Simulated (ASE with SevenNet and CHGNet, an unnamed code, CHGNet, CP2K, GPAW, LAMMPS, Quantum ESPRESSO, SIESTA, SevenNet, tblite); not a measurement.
## Machine-learned potentials on amorphous polyacrylonitrile (as short chains C14N4H18) at 400 K (108 atoms): settings against a plane-wave reference

Wanted: machine-learned potentials inputs and outputs for amorphous polyacrylonitrile (as short chains C14N4H18) at 400 K (108 atoms), checked against a plane-wave reference.

Method: the method is named at each step, in ASE with SevenNet and CHGNet.

### Step 1. Set-up

The cell holds 108 atoms: 42 C, 12 N and 54 H. Its edges and angles: a = 10.456 Å, b = 10.456 Å, c = 10.456 Å, α = 90.0°, β = 90.0°, γ = 90.0°. 3 polyacrylonitrile chains of 4 units with methyl end groups placed at random, at 1.06 g/cm³; overlaps pushed apart, then 20 ps at 800 K with MMFF94 bonds, angles, torsions, charges and radii (Halgren, J. Comput. Chem. 17, 490 (1996)) in harmonic and 12-6 forms. Snapshot after 30 ps at 400 K and fixed volume.

The yardstick, on the same geometry:

* method: Kohn-Sham DFT, PBE, PAW, plane waves (unnamed code); cutoff 420 eV, Γ point, fermi-dirac smearing of 0.05 eV; PAW set soft_2
* r.m.s. force component: 0.9482 eV/Å
* longest force: 4.306 eV/Å
* pressure: 2.794 GPa
* gap (highest filled to lowest empty level): 5.922 eV
* SCF cycles: 10
* time: 4.8 s on 8 threads of Arm Neoverse V2, shared host
* CPU time: 34 s

### Step 2. SevenNet 0 potential

Method: machine-learned interatomic potential SevenNet 0, trained on PBE(+U) plane-wave data.

Contents of run.py:

```python
import numpy as np
from ase.io import read
import mlip  # loads the published weights by name

atoms = read("structure.xyz")
atoms.calc = mlip.calc("7net-0")
energy = atoms.get_potential_energy()
forces = atoms.get_forces()
print(f"energy {energy:.6f} eV")
print("forces (eV/A)")
for i, (a, f) in enumerate(zip(atoms, forces)):
    print(f"{i:4d} {a.symbol:2s} {f[0]:10.5f} {f[1]:10.5f} {f[2]:10.5f}")
stress = -atoms.get_stress(voigt=False) * 160.21766
print("stress (GPa, compression positive)")
for row in stress:
    print(" ".join(f"{x:10.4f}" for x in row))
```

Contents of structure.xyz:

```xyz
108
Lattice="10.45608 0.00000 0.00000 0.00000 10.45608 0.00000 0.00000 0.00000 10.45608" Properties=species:S:1:pos:R:3 pbc="T T T"
C 1.17369 5.39105 8.75007
C 2.27733 5.79988 9.66612
C 3.42928 4.81387 9.74130
C 2.95667 3.56145 10.21590
N 2.60335 2.55484 0.24425
C 4.18609 4.50814 8.45667
C 4.96800 5.64189 7.71010
C 5.61136 6.59841 8.63766
N 5.98600 7.37771 9.42982
C 6.03326 5.10508 6.84622
C 5.44636 4.24266 5.72826
C 6.47890 3.84846 4.80823
N 7.21386 3.55141 3.98262
C 4.31052 4.90233 4.82172
C 4.83866 6.10060 3.98816
C 3.83498 7.16858 4.18986
N 3.09730 8.04616 4.36876
C 5.02906 5.72585 2.50089
H 0.74928 4.40306 9.01764
H 0.28618 6.07258 8.67541
H 1.62948 5.34808 7.75392
H 2.65281 6.82907 9.39102
H 1.92977 5.87433 0.23798
H 4.22530 5.24278 10.33155
H 3.49735 4.25604 7.70143
H 4.76724 3.58644 8.62135
H 4.27591 6.18833 7.08995
H 6.65488 5.91992 6.49113
H 6.62999 4.41937 7.46439
H 4.93412 3.45354 6.25315
H 3.43189 5.11825 5.47208
H 3.93577 4.23053 4.06051
H 5.75095 6.38772 4.43787
H 4.14395 5.34055 2.08829
H 5.69679 4.89982 2.45310
H 5.40161 6.62257 1.89924
C 10.30405 3.28666 5.15788
C 0.58993 2.25349 4.33927
C 0.88626 2.75497 2.88828
C 1.37445 4.09795 3.04105
N 1.68667 5.21947 3.05161
C 10.20785 2.48802 1.84529
C 9.76159 0.97660 1.58713
C 0.41092 0.16050 1.07290
N 1.16909 9.89020 0.57226
C 8.62648 0.88197 0.56515
C 7.28046 1.42903 1.11807
C 6.91513 2.70771 0.62747
N 6.41334 3.59710 0.07853
C 6.37110 0.27207 1.16554
C 4.90516 0.51130 1.68604
C 4.83353 0.99594 3.06342
N 4.84388 1.54604 4.09669
C 4.23178 9.62744 1.60083
H 9.72551 3.95459 4.50197
H 0.43131 3.86666 5.85175
[... 48 atom lines left out ...]
H 0.83450 7.32532 5.18046
H 9.71035 6.60835 2.95928
H 8.79043 7.83903 3.53876
H 10.29453 8.14623 2.81122
```

On the command line:

```console
$ OMP_NUM_THREADS=1 python run.py > output.txt
```

The log of the run:

```text
energy -666.539551 eV
forces (eV/A)
   0 C    -1.00987   -0.25240   -0.61259
   1 C     0.19595    1.49756    0.56972
   2 C     0.85493    0.92871   -1.46657
   3 C    -0.37895   -1.44704    1.41999
   4 N     0.15390    0.55343   -0.32289
   5 C     0.70413    0.47800   -0.63898
   6 C     0.38310    0.17931    2.25874
   7 C    -0.50600    0.43279    0.62565
   8 N    -0.37192   -0.63639   -0.57039
   9 C     0.46830   -0.95482   -0.43084
  10 C    -0.79750    1.73480   -1.11377
  11 C    -1.71801    0.05860    1.72150
  12 N     1.94112   -0.67987   -1.80255
  13 C     0.42946   -0.04130    0.56601
  14 C    -2.18702   -0.52780   -0.15429
  15 C     1.20098   -0.49060   -0.40918
  16 N    -0.54021    0.46373    0.18811
  17 C     0.87294    2.09688    0.51877
  18 H     0.24063    0.15184   -0.26088
  19 H     0.73374   -0.15298    0.22317
  20 H    -0.46254   -0.25594   -0.39971
  21 H    -0.07044   -0.77334    0.16780
  22 H    -0.27624    0.21666    0.43369
  23 H     0.24942   -0.09406    0.99840
[...]
100 H     0.14617   -1.27869   -0.44493
 101 H     0.52680   -1.11951   -0.20234
 102 H     0.94027    0.72836   -0.78842
 103 H    -0.09729   -0.18842   -0.09909
 104 H     1.86705   -0.37946   -0.62901
 105 H     0.46546   -0.08691    0.96930
 106 H    -2.12556    0.99335    0.08538
 107 H     1.47827    1.74446   -0.89893
stress (GPa, compression positive)
    3.0435     0.0713    -0.0782
    0.0713     1.8710     0.2359
   -0.0782     0.2359     1.3380
```

Banners, paths, timers and routine set-up lines are dropped from the logs unmarked, and long logs keep their key lines alone; longer cuts are marked.

Compared with the plane-wave run:

```yaml
r_m_s_force_component: 0.9245 eV/Å
r_m_s_difference_of_force_components: 216.4 meV/Å
longest_difference_of_force_vectors: 998.4 meV/Å
force_difference_over_r_m_s_force: 22.82 %
slope_of_forces_against_the_reference_s: 0.9493
correlation_of_force_components: 0.9736
pressure: 2.084 GPa
pressure_difference: -0.7097 GPa
```

Length of the force difference by element (eV/Å):

```csv
element,atoms,mean,most
C,42,0.43,1.00
H,54,0.13,0.28
N,12,0.58,0.76
```

The surroundings of C76, which bears the longest force, nearest first, numbered as they follow in the input and with coordinates relative to it.

```csv
atom,x,y,z,distance (Å),bonds,Fx,Fy,Fz (eV/Å)
C76,0.00,0.00,0.00,0.00,2,-2.50,2.17,2.13
N77,0.54,-0.50,-0.87,1.14,1,1.72,-1.61,-2.25
C75,-0.79,0.77,1.00,1.49,4,2.03,-2.92,1.61
H96,-1.12,1.69,0.68,2.14,1,-0.62,1.81,-1.22
C74,0.27,1.00,2.11,2.35,4,-1.22,0.20,1.56
H98,-1.80,-1.07,1.29,2.46,1,0.51,-1.54,-0.02
C78,-1.93,-0.06,1.57,2.49,4,-1.20,1.06,-1.17
H94,0.62,-0.01,2.53,2.60,1,-0.09,1.27,-0.64
H91,1.92,1.58,0.97,2.67,1,1.15,0.12,-0.83
```

Atoms are counted from 1 here, from 0 in the log.

Forces lie 23 % from the reference's.

### Step 3. CHGNet 0.3.0 potential

Method: machine-learned interatomic potential CHGNet 0.3.0, trained on PBE(+U) plane-wave data.

run.py: that of step 2 with these lines changed.

```diff
@@ -5,3 +5,3 @@
 atoms = read("structure.xyz")
-atoms.calc = mlip.calc("7net-0")
+atoms.calc = mlip.calc("chgnet-0.3.0")
 energy = atoms.get_potential_energy()
```

structure.xyz is that of step 2.

The log of the run:

```text
CHGNet v0.3.0 initialized with 412,525 parameters
CHGNet will run on cpu
energy -670.376160 eV
forces (eV/A)
   0 C    -1.05157   -0.26074   -0.65149
   1 C     0.50519    1.59509    0.25407
   2 C     0.41805    0.60262   -0.97473
   3 C    -0.27566   -1.26815    1.17880
   4 N     0.15117    0.34255   -0.19004
   5 C     0.85911    0.35833   -0.52728
   6 C    -0.17716   -0.02237    1.79540
   7 C    -0.32118    0.51551    0.51138
   8 N    -0.25332   -0.22359   -0.13117
   9 C     0.36379   -0.86222   -0.48238
  10 C    -0.91798    1.33702   -0.85819
  11 C    -1.53805    0.11428    1.87329
  12 N     2.26753   -0.83315   -2.21452
  13 C     0.41291    0.10110    1.01866
  14 C    -1.74910   -0.72175   -0.37446
  15 C     1.03518   -0.27609   -0.27045
  16 N    -0.73805    0.65456    0.18897
  17 C     0.99901    2.15265    0.56338
  18 H     0.20249    0.17010   -0.17485
  19 H     0.72918   -0.19137    0.26244
  20 H    -0.35752   -0.18997   -0.23901
  21 H    -0.22702   -0.77936    0.20034
  22 H    -0.28424    0.17553    0.47552
  23 H     0.17960   -0.00161    0.84412
[...]
100 H     0.17812   -1.30511   -0.46817
 101 H     0.40682   -1.40363    0.00169
 102 H     0.88119    0.66235   -0.82649
 103 H    -0.08709   -0.17142   -0.08168
 104 H     1.46743   -0.46342   -0.44724
 105 H     0.49528   -0.08887    1.00159
 106 H    -2.15737    0.98242    0.18026
 107 H     1.52809    1.79304   -1.03090
stress (GPa, compression positive)
    3.4614    -0.0986    -0.3860
   -0.0986     2.9371     0.4914
   -0.3860     0.4914     1.7843
```

Compared with the plane-wave run:

```
r.m.s. force component                  : 0.9052 eV/Å
r.m.s. difference of force components   : 290.5 meV/Å
longest difference of force vectors     : 1246 meV/Å
force difference over r.m.s. force      : 30.64 %
slope of forces against the reference's : 0.9088
correlation of force components         : 0.9519
pressure                                : 2.728 GPa
pressure difference                     : -0.0663 GPa
```

Against the first run (23 %), the force difference from the reference is 31 %.

### Step 4. CHGNet r2SCAN potential

Method: machine-learned interatomic potential CHGNet r2SCAN, trained on r2SCAN plane-wave data.

run.py: that of step 3 with these lines changed.

```diff
@@ -5,3 +5,3 @@
 atoms = read("structure.xyz")
-atoms.calc = mlip.calc("chgnet-0.3.0")
+atoms.calc = mlip.calc("chgnet-r2scan")
 energy = atoms.get_potential_energy()
```

structure.xyz is that of step 3.

The log of the run:

```text
CHGNet vr2scan initialized with 412,525 parameters
CHGNet will run on cpu
energy -712.682983 eV
forces (eV/A)
   0 C    -1.01195   -0.32763   -0.82095
   1 C     0.54520    1.63008    0.38304
   2 C     0.37882    0.17495   -0.82130
   3 C    -0.31544   -1.28131    1.09745
   4 N     0.29638    0.85544   -0.37417
   5 C     0.88883    0.11478   -0.55880
   6 C    -0.10770    0.00127    1.81357
   7 C    -0.08140    0.83668    0.87183
   8 N    -0.57360   -0.67319   -0.57865
   9 C     0.31897   -0.87441   -0.41228
  10 C    -0.72568    1.30335   -1.11746
  11 C    -1.18721    0.00674    1.58335
  12 N     1.62874   -0.56189   -1.59922
  13 C     0.43159    0.15935    0.92721
  14 C    -1.73764   -0.80762   -0.12063
  15 C     0.53943    0.14750   -0.26831
  16 N    -0.25803    0.18562    0.11998
  17 C     0.94665    2.06031    0.54315
  18 H     0.26714    0.33858   -0.16225
  19 H     0.82180   -0.27109    0.26550
  20 H    -0.43398   -0.15526    0.00490
  21 H    -0.30047   -0.87777    0.25003
  22 H    -0.20938    0.15848    0.15608
  23 H     0.08463    0.02542    0.81123
[...]
100 H     0.15770   -1.05763   -0.35200
 101 H     0.39271   -1.41736   -0.06916
 102 H     0.66291    0.53126   -0.71619
 103 H     0.15468   -0.17720   -0.06924
 104 H     1.44655   -0.42734   -0.46423
 105 H     0.47483    0.04767    1.02041
 106 H    -1.92357    0.84438    0.16426
 107 H     1.37694    1.54241   -0.81759
stress (GPa, compression positive)
    1.4765    -0.2078    -0.1171
   -0.2078     0.7398     0.3555
   -0.1171     0.3555    -0.2641
```

Compared with the plane-wave run:

```yaml
r_m_s_force_component: 0.8418 eV/Å
r_m_s_difference_of_force_components: 258.7 meV/Å
longest_difference_of_force_vectors: 1279 meV/Å
force_difference_over_r_m_s_force: 27.28 %
slope_of_forces_against_the_reference_s: 0.8569
correlation_of_force_components: 0.9652
pressure: 0.6507 GPa
pressure_difference: -2.143 GPa
```

Against the first run (23 %), the force difference from the reference is 27 %; this potential was trained at another functional than the reference's, which explains only part of so large a difference.

### Step 5. The ladder

Differences are against the plane-wave reference, forces as r.m.s. over components; share is that over the reference's r.m.s. force, slope the least-squares factor from reference forces to these. Total energies of different programs have different zeros and aren't compared.

```csv
run,"Δ force, r.m.s. (meV/Å)",share (%),slope,Δ pressure (GPa),cores,CPU time,memory (GiB)
reference,-,-,-,-,8,34 s,1.2
SevenNet 0 potential,216,22.8,0.949,-0.710,-,-,-
CHGNet 0.3.0 potential,290,30.6,0.909,-0.0663,-,-,-
CHGNet r2SCAN potential,259,27.3,0.857,-2.14,-,-,-
```

CPU time is summed over cores on a shared host, where runs went side by side, so it is rough. Memory under MPI is the largest rank's times the ranks.

### Step 6. Summary of results

- nearest in forces: SevenNet 0 potential, 23 %

In words: Machine-learned potentials differ by 23 % (SevenNet 0 potential) to 31 % (CHGNet 0.3.0 potential); they were trained on other programs' data, some at another functional. Machine-learned potentials mimic data converged in k, so the reference's own k-point error enters their differences. The network of contacts between molecules at the start is that of the classical potential that made the cell, and needn't be the one that DFT or experiment would give. The reference's PBE has no dispersion term, which matters for the binding between molecules or layers. The density was typed from a rule of thumb and may lie off the real one at this temperature. The electronic-structure runs sample only Γ, in a cell whose shortest periodic width is 10 Å.

[Also dropped from logs without a mark: logging warnings of Python, and SIESTA's first energy breakdown and zero terms.]

[Logs are printed without paths, hosts, clocks, repeated set-up lines and the standing remarks that a program may print on its own settings, such as how far it seeks lower states.]

[Hosts, paths, dates, database ids (printed as entryN), source tags and the programs' standing remarks are cut or masked in the printed files.]

[The MMFF94 radii named for the starting cell were scaled by 0.96; in molecules described by MMFF94, hydrogen bound to N, O or S took a small fixed 12-6 site in their place.]

[This study's Quantum ESPRESSO runs used version 7.5.]
